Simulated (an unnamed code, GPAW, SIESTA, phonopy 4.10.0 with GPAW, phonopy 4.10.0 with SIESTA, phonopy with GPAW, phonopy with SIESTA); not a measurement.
**NaCl (Pm-3m): zone-centre modes from displaced atoms**

Aim: the zone-centre modes of NaCl (Pm-3m) from the forces on displaced atoms, in more than one program.

Method: DFT LDA, scalar-relativistic, plane waves, PAW (first level), in the unnamed code.

Report form: the programs' logs are mostly left out.

## 1. The structure

The structure is cubic, space group Pm-3m (No. 221). Conventional cell: a = 3.502 Å, b = 3.502 Å, c = 3.502 Å, α = 90.00°, β = 90.00°, γ = 90.00°. Nearest to Na lie 8 Cl at 3.03 Å. Nearest to Cl lie 8 Na at 3.03 Å. Farther neighbours and most contacts between anions are not listed.

Structure file:

```cif
data_structure
_symmetry_space_group_name_H-M 'Pm-3m'
_symmetry_Int_Tables_number 221
_cell_length_a 3.5022
_cell_length_b 3.5022
_cell_length_c 3.5022
_cell_angle_alpha 90.000
_cell_angle_beta 90.000
_cell_angle_gamma 90.000
_cell_volume 42.96
loop_
_atom_site_label
_atom_site_type_symbol
_atom_site_symmetry_multiplicity
_atom_site_Wyckoff_symbol
_atom_site_fract_x
_atom_site_fract_y
_atom_site_fract_z
_atom_site_occupancy
Na1 Na 1 a 0.00000 0.00000 0.00000 1
Cl1 Cl 1 b 0.50000 0.50000 0.50000 1
```

## 2. A first look

A cheap run with smearing and empty bands tells whether the crystal has a gap, which sets the smearing width and the k meshes later on.

input.yaml

```yaml
crystal:
  lattice:
    - [3.50219, 0.0, 0.0]
    - [0.0, 3.50219, 0.0]
    - [0.0, 0.0, 3.50219]
  atoms:
    - { symbol: Na, position: [0.0, 0.0, 0.0] }
    - { symbol: Cl, position: [0.5, 0.5, 0.5] }
kpoints:
  mp_grid: { grid: [6, 6, 6] }
hamiltonian:
  xc: lda
scf:
  occupations: { method: gaussian, width: 0.1 }
output:
  forces: true
  stress: true
  eigenvalues: true
```

On the command line:

```
> dft run input.yaml --threads 2 --pin off --max-ram 5120MiB --backend cpu --events-out ev --progress --plain --runs-dir out
```

It took 1.1 s on 2 threads of Arm Neoverse N1, shared host; peak memory 0.24 GiB; 1.3 s of CPU time.

Numbers from this step:

| Property | Result |
| --- | --- |
| pressure | -3.083 GPa |
| gap on the k-mesh | 3.600 eV |
| volume per atom | 21.48 Å³ |

A gap of 3.6 eV opens on this mesh, so the crystal is taken as an insulator; the start stands at -3.1 GPa.

## 3. Relaxing the cell and atoms

Harmonic phonons need atoms free of forces, and the cell at zero pressure is wanted, so the reference level first brings cell and atoms to rest.

input.yaml, the sections that differ from step 2:

```yaml
scf:
  occupations: { method: gaussian, width: 0.02 }
output:
  forces: true
  stress: true
  eigenvalues: true
  write_density: true
  write_potential: true
  elf: true
  volumetric_format: npy
relax:
  adjacent_minimum: "off"
  f_tol: 0.005
  max_steps: 80
  cell: { stress_tol: 0.05 }
# crystal, kpoints, hamiltonian: as in step 2
```

Run time: 5.7 s. Hardware: 2 threads; peak memory 0.26 GiB; 6.6 s of CPU time.

Relaxation path:

```tsv
step	energy less that of the first step (eV)	largest force component (eV/Å)	pressure (GPa)	volume (Å³)
1	0.0000	0.0000	-3.08	42.96
2	-0.0418	0.0000	-1.48	40.10
3	-0.0502	0.0000	0.44	37.77
4	-0.0508	0.0000	-0.04	38.28
5*	-0.0507	0.0000	-0.03	38.28
```

Relaxation steps marked * repeat the geometry before them on a plane-wave basis chosen anew for their cell, so energy and pressure can jump there.

Forces are held to the 48 operations that the run works with; a distortion that breaks them can't arise in this run.

```tsv
conventional cell, symmetrised	before	after	change
a (Å)	3.502	3.370	-3.8 %
b (Å)	3.502	3.370	-3.8 %
c (Å)	3.502	3.370	-3.8 %
volume (Å³/atom)	21.48	19.14	-10.9 %
```

The relaxed structure:

```xyz
2
Lattice="3.3701 0.0000 0.0000 0.0000 3.3701 0.0000 0.0000 0.0000 3.3701" Properties=species:S:1:pos:R:3 pbc="T T T"
Na    0.0000    0.0000    0.0000
Cl    1.6850    1.6850    1.6850
```

Numbers from this step:

```yaml
pressure: -0.03497 GPa
gap_on_the_k_mesh: 4.001 eV
volume_per_atom: 19.14 Å³
```

## 4. Relaxing the cell and atoms

The search is taken up again from its last cell.

input.yaml, the sections that differ from step 3:

```yaml
crystal:
  lattice:
    - [3.3700787363, 0.0, 0.0]
    - [0.0, 3.3700787363, 0.0]
    - [0.0, 0.0, 3.3700787363]
  atoms:
    - { symbol: Na, position: [0.0, 0.0, 0.0] }
    - { symbol: Cl, position: [0.5, 0.5, 0.5] }
output:
  forces: true
  stress: true
  eigenvalues: true
# kpoints, hamiltonian, scf, relax: as in step 3
```

The job ended after 2.8 s (2 threads; peak memory 0.26 GiB).

Little changed from the start: no atom moved by 0.005 Å and no cell edge by 0.1 %.

Worked out from the results:

```
pressure : -0.03499 GPa
```

## 5. Tight relaxation

Linear response wants forces and stress near zero, so the relaxation is tightened. Mesh or smearing change with it, which can move the cell a little.

input.yaml, the sections that differ from step 4:

```yaml
kpoints:
  mp_grid: { grid: [8, 8, 8] }
scf:
  occupations: { method: fixed }
relax:
  adjacent_minimum: "off"
  f_tol: 0.001
  max_steps: 60
  cell: { stress_tol: 0.01 }
# crystal, hamiltonian, output: as in step 4
```

The job ended after 5.3 s (2 threads; peak memory 0.26 GiB; 6.8 s of CPU time).

Little changed from the start: no atom moved by 0.005 Å and no cell edge by 0.1 %.

Numbers from this step:

| Quantity | Value |
| --- | --- |
| pressure | 8.09e-5 GPa |
| gap on the k-mesh | 4.007 eV |
| volume per atom | 19.11 Å³ |

The pressure is down to 8.1e-5 GPa, small enough for phonons.

## 6. Linear response in the unnamed code

Linear response needs no supercell and no finite shift, so it serves as the reference. The response to a field is asked too, for the Born charges and infrared strengths.

input.yaml, the sections that differ from step 5:

```yaml
crystal:
  lattice:
    - [3.3686314484, 0.0, 0.0]
    - [0.0, 3.3686314484, 0.0]
    - [0.0, 0.0, 3.3686314484]
  atoms:
    - { symbol: Na, position: [0.0, 0.0, 0.0] }
    - { symbol: Cl, position: [0.5, 0.5, 0.5] }
output:
  eigenvalues: true
phonons:
  method: dfpt
  dielectric: true
  rigid_motions: translations
# kpoints, hamiltonian, scf: as in step 5
# relax: removed
```

Elapsed: 20 s, on 2 threads; peak memory 0.37 GiB.

Numbers from this step:

```
sum-rule residual before enforcement             : 3.98e-4 eV/Å²
miss of the charge sum rule                      : 0.001236 e
estimated error of the dielectric tensor         : 0.006231
estimated error of the Born charges              : 0.01027 e
highest optical zone-centre mode (no LO-TO term) : 113.2 cm⁻¹
lowest optical zone-centre mode                  : 113.2 cm⁻¹
mean high-frequency dielectric constant          : 2.888
largest Born charge in size (third of the trace) : 1.166 e
mean static dielectric constant                  : 12.69
highest mode moved by the LO-TO term             : 237.2 cm⁻¹
```

No LO-TO term; unit eigenvectors of the mass-weighted matrix. The modes at Γ (shares of kinetic energy by element, %):

```tsv
mode	frequency (cm⁻¹)	symmetry	Na %	Cl %
1	0.0	T1u	39	61
2	0.0	T1u	39	61
3	0.0	T1u	39	61
4	113.2	T1u	61	39
5	113.2	T1u	61	39
6	113.2	T1u	61	39
```

Displacements in mode 5 (113.2 cm⁻¹), the largest set to 1:
```
Na1  0.00  0.08  1.00
Cl2  0.00 -0.05 -0.65
```

Transverse modes. Infrared lines, with heights relative to the strongest:

```tsv
position (cm⁻¹)	label	IR intensity ((D/Å)²/amu), degenerate modes summed, relative
113	T1u	100
```

The lowest optical mode at Γ lies at 113 cm⁻¹.

## 7. Forces on displaced atoms, GPAW LDA

At the zone centre all cells move alike, so single atoms of the unit cell are moved, by 0.02 Å along the few directions that symmetry leaves unlike. Plane waves don't move with the atoms and converge with the cutoff; the PAW setups add fixed atomic parts.

This step: DFT LDA, scalar-relativistic, plane waves, GPAW PAW setups (GPAW 26.7.0).

forces.py

```python
import os
import numpy as np
from ase.io import read, write
from gpaw import GPAW, PW, FermiDirac
from glob import glob
from ase.parallel import parprint, world

def calculator(label):
    return GPAW(mode=PW(500), xc='LDA', kpts={'size': (8, 8, 8), 'gamma': True}, occupations=FermiDirac(0.01),
                convergence={'forces': 1e-4, 'density': 1e-7}, maxiter=200, txt=label + '.txt')

forces = []
for name in sorted(glob('POSCAR-*')):
    atoms = read(name, format='vasp')
    atoms.calc = calculator(name.replace('POSCAR', 'disp'))
    forces.append(atoms.get_forces())
    parprint(name, 'energy', round(atoms.get_potential_energy(), 6), 'eV  largest force', round(float(abs(forces[-1]).max()), 5), 'eV/A', flush=True)
if world.rank == 0:
    np.save('forces.npy', np.array(forces))
```

POSCAR

```
Na Cl
 1.0000000000000000
     3.3686314484204543    0.0000000000000000   -0.0000000000000000
     0.0000000000000000    3.3686314484204543    0.0000000000000000
     0.0000000000000000    0.0000000000000000    3.3686314484204543
 Na  Cl 
   1   1
Direct
 -0.0000000000000000 -0.0000000000000000  0.0000000000000000
  0.4999999999999999  0.4999999999999999  0.4999999999999999
```

displace.py

```python
import phonopy
from phonopy.interface.calculator import read_crystal_structure, write_supercells_with_displacements

cell, info = read_crystal_structure('POSCAR', interface_mode='vasp')
ph = phonopy.Phonopy(cell, supercell_matrix=[1, 1, 1], primitive_matrix='P')
ph.generate_displacements(distance=0.02)
write_supercells_with_displacements('vasp', ph.supercell, ph.supercells_with_displacements)
ph.save('phonopy_disp.yaml')
print(len(ph.supercells_with_displacements), 'displaced supercells of', len(ph.supercell), 'atoms')
```

On the command line:

```
> python displace.py
> mpirun -n 2 gpaw python forces.py
```

Numbers from this step:

```
net force left over, by displaced cell : 0, 2.00e-5 eV/Å
```

The largest force component is 0.014 eV/Å.

## 8. From forces to phonons, GPAW LDA

Forces over shifts give the constants, symmetry fills in the rest, and the drift of the forces is removed so that the acoustic modes vanish at Γ.

phonons.py

```python
import numpy as np
import phonopy

ph = phonopy.load('phonopy_disp.yaml', produce_fc=False, is_nac=False)
f = np.load('forces.npy')
ph.forces = f - f.mean(axis=1, keepdims=True)
ph.produce_force_constants()
ph.symmetrize_force_constants()
ph.run_qpoints([[0, 0, 0]])
print('THz', np.round(ph.qpoints.frequencies[0], 3))
ph.set_irreps([0, 0, 0], degeneracy_tolerance=0.05)
ph.show_irreps()
```

On the command line:

```
> python phonons.py
```

Numbers from this step:

```
highest optical zone-centre mode (no LO-TO term) : 115.3 cm⁻¹
lowest optical zone-centre mode                  : 115.3 cm⁻¹
```

No LO-TO term; unit eigenvectors of the mass-weighted matrix. Modes at Γ, with each element's share of the kinetic energy:

```tsv
mode	frequency (cm⁻¹)	symmetry	Na %	Cl %
1	0.0	T1u	39	61
2	0.0	T1u	39	61
3	0.0	T1u	39	61
4	115.3	T1u	61	39
5	115.3	T1u	61	39
6	115.3	T1u	61	39
```

The highest optical mode goes from 113.2 cm⁻¹ in the first level to 115.3 cm⁻¹ in the same cell.

## 9. The two compared: unnamed-code LDA and GPAW LDA 500

Modes are matched by rank at each shared wavevector, so modes of unlike symmetry can be paired where their order differs.

Numbers from this step:

| Property | Result |
| --- | --- |
| root-mean-square difference | 2.11 cm⁻¹ |
| largest difference | 2.11 cm⁻¹ |

Mode numbers are those of the first run; the acoustic modes at Γ are left out. Frequencies side by side, by row:

```tsv
q (reciprocal lattice)	mode	unnamed-code LDA (cm⁻¹)	GPAW LDA 500 (cm⁻¹)
0 0 0	4	113.2	115.3
0 0 0	5	113.2	115.3
0 0 0	6	113.2	115.3
```

The largest difference on the solved modes is 2.1 cm⁻¹, 1.9 % of the first level's highest frequency.

## 10. The level's own cell, SIESTA LDA DZP

A level has its own equilibrium cell, which is sought here; levels that aren't relaxed below take the first one's cell. Strictly confined atomic orbitals (DZP) keep the basis small; forces then carry an error of the basis and a ripple from the real-space grid.

This step: DFT LDA, numerical atomic orbitals (DZP), PseudoDojo norm-conserving pseudopotentials converted to PSML (SIESTA 5.4.2).

relax.py

```python
import os
import numpy as np
from ase.io import read, write
from ase.units import Rydberg
from ase.calculators.siesta import Siesta
from ase.calculators.siesta.parameters import Species
from ase.constraints import FixSymmetry
from ase.optimize import BFGS
from ase.filters import FrechetCellFilter

def calculator(label):
    return Siesta(label='siesta', directory=label, command='mpirun -n 2 siesta < PREFIX.fdf > PREFIX.out', xc='PW92', basis_set='DZP',
                  energy_shift=0.02 * Rydberg, mesh_cutoff=800 * Rydberg, spin='non-polarized', pseudo_path=os.path.abspath('pseudo'), symlink_pseudos=True,
                  species=[Species(symbol=e, basis_set='DZP', pseudopotential=e + '.psml') for e in ['Na', 'Cl']],
                  fdf_arguments={'kgrid.MonkhorstPack': ['8 0 0 0.0', '0 8 0 0.0', '0 0 8 0.0'], 'SCF.DM.Tolerance': 1e-6, 'MaxSCFIterations': 200, 'SCF.MustConverge': True,
                                 'ElectronicTemperature': '0.01 eV', 'SCF.Mixer.Weight': 0.2, 'SCF.Mixer.History': 8, 'Diag.ParallelOverK': True,
                                 'Grid.CellSampling': ['0.5 0.5 0.0', '0.5 0.0 0.5', '0.0 0.5 0.5']})

atoms = read('POSCAR')
atoms.set_constraint(FixSymmetry(atoms, symprec=1e-3))
atoms.calc = calculator('relax')
opt = BFGS(FrechetCellFilter(atoms), trajectory='relax.traj')
if not opt.run(fmax=0.002, steps=80):
    raise RuntimeError('relaxation not converged')
print('cell', atoms.cell.cellpar().round(4), 'volume per atom', round(atoms.get_volume() / len(atoms), 4))
```

POSCAR is that of step 7.

On the command line:

```
> python relax.py
```

Step by step:

```tsv
step	energy less that of the first step (eV)	volume (Å³)
1	0.0000	38.23
2	-0.0055	37.93
3	-0.0293	35.38
4	-0.0293	35.29
```

```tsv
conventional cell, symmetrised	before	after	change
a (Å)	3.369	3.280	-2.6 %
b (Å)	3.369	3.280	-2.6 %
c (Å)	3.369	3.280	-2.6 %
volume (Å³/atom)	19.11	17.65	-7.7 %
```

Final coordinates:

```cif
data_structure
_symmetry_space_group_name_H-M 'P 1'
_symmetry_Int_Tables_number 1
_cell_length_a 3.2801
_cell_length_b 3.2801
_cell_length_c 3.2801
_cell_angle_alpha 90.000
_cell_angle_beta 90.000
_cell_angle_gamma 90.000
_cell_volume 35.29
loop_
_atom_site_label
_atom_site_type_symbol
_atom_site_fract_x
_atom_site_fract_y
_atom_site_fract_z
_atom_site_occupancy
Na1 Na 0.00000 0.00000 0.00000 1
Cl2 Cl 0.50000 0.50000 0.50000 1
```

Numbers from this step:

```yaml
volume_per_atom: 17.65 Å³
```

Its volume is 7.7 % below that of the first level, more than one functional should allow: the basis or the potentials of one of the two are at fault.

## 11. Forces on displaced atoms, SIESTA LDA DZP (own cell)

forces.py

```python
import os
import numpy as np
from ase.io import read, write
from ase.units import Rydberg
from ase.calculators.siesta import Siesta
from ase.calculators.siesta.parameters import Species
from glob import glob

def calculator(label):
    return Siesta(label='siesta', directory=label, command='mpirun -n 2 siesta < PREFIX.fdf > PREFIX.out', xc='PW92', basis_set='DZP',
                  energy_shift=0.02 * Rydberg, mesh_cutoff=800 * Rydberg, spin='non-polarized', pseudo_path=os.path.abspath('pseudo'), symlink_pseudos=True,
                  species=[Species(symbol=e, basis_set='DZP', pseudopotential=e + '.psml') for e in ['Na', 'Cl']],
                  fdf_arguments={'kgrid.MonkhorstPack': ['8 0 0 0.0', '0 8 0 0.0', '0 0 8 0.0'], 'SCF.DM.Tolerance': 1e-6, 'MaxSCFIterations': 200, 'SCF.MustConverge': True,
                                 'ElectronicTemperature': '0.01 eV', 'SCF.Mixer.Weight': 0.2, 'SCF.Mixer.History': 8, 'Diag.ParallelOverK': True,
                                 'Grid.CellSampling': ['0.5 0.5 0.0', '0.5 0.0 0.5', '0.0 0.5 0.5']})

forces = []
for name in sorted(glob('POSCAR-*')):
    atoms = read(name, format='vasp')
    atoms.calc = calculator(name.replace('POSCAR', 'disp'))
    forces.append(atoms.get_forces())
    print(name, 'energy', round(atoms.get_potential_energy(), 6), 'eV  largest force', round(float(abs(forces[-1]).max()), 5), 'eV/A', flush=True)
np.save('forces.npy', np.array(forces))
```

POSCAR

```
Na Cl
 1.0000000000000000
     3.2800791999999990    0.0000000000000000    0.0000000000000000
     0.0000000000000000    3.2800791999999990    0.0000000000000000
     0.0000000000000000    0.0000000000000000    3.2800791999999990
 Na  Cl 
   1   1
Direct
  0.0000000000000000  0.0000000000000000  0.0000000000000000
  0.5000000000000000  0.5000000000000000  0.5000000000000000
```

displace.py is that of step 7.

On the command line:

```
> python displace.py
> python forces.py
```

Numbers from this step:

| Property | Result |
| --- | --- |
| net force left over, by displaced cell | 7.00e-5, 0.00116 eV/Å |

The largest force components lie between 0.017 and 0.018 eV/Å.

## 12. From forces to phonons, SIESTA LDA DZP (own cell)

phonons.py is that of step 8.

On the command line:

```
> python phonons.py
```

Numbers from this step:

```
highest optical zone-centre mode (no LO-TO term) : 128.0 cm⁻¹
lowest optical zone-centre mode                  : 128.0 cm⁻¹
```

No LO-TO term; unit eigenvectors of the mass-weighted matrix. The modes at Γ (shares of kinetic energy by element, %):

```tsv
mode	frequency (cm⁻¹)	symmetry	Na %	Cl %
1	0.0	T1u	39	61
2	0.0	T1u	39	61
3	0.0	T1u	39	61
4	128.0	T1u	61	39
5	128.0	T1u	61	39
6	128.0	T1u	61	39
```

The highest optical mode goes from 113 cm⁻¹ in the first level to 128 cm⁻¹, in a cell 7.7 % smaller, which alone would push it that way.

## 13. Side by side: unnamed-code LDA and SIESTA LDA DZP (own cell)

Numbers from this step:

| Property | Result |
| --- | --- |
| root-mean-square difference | 14.8 cm⁻¹ |
| largest difference | 14.8 cm⁻¹ |

Optical modes, paired by symmetry label. Frequencies side by side, by row:

```tsv
q (reciprocal lattice)	mode	unnamed-code LDA (cm⁻¹)	SIESTA LDA DZP (own cell) (cm⁻¹)
0 0 0	4	113.2	128
0 0 0	5	113.2	128
0 0 0	6	113.2	128
```

The largest difference on the solved modes is 14.8 cm⁻¹, 13 % of the first level's highest frequency, on a mode that goes from 113 to 128 cm⁻¹. With one functional a miss of this size is no scatter between programs: it points to the atomic-orbital basis or the pseudopotentials of the second run.

(Part 1 of 2 ends here.)

[Host names and launcher messages were left out of these logs when they were recorded.]

[Logs are printed without paths, hosts, clocks, repeated set-up lines and the standing remarks that a program may print on its own settings, such as how far it seeks lower states.]

[Hosts, paths, dates, database ids (printed as entryN), source tags and the programs' standing remarks are cut or masked in the printed files.]
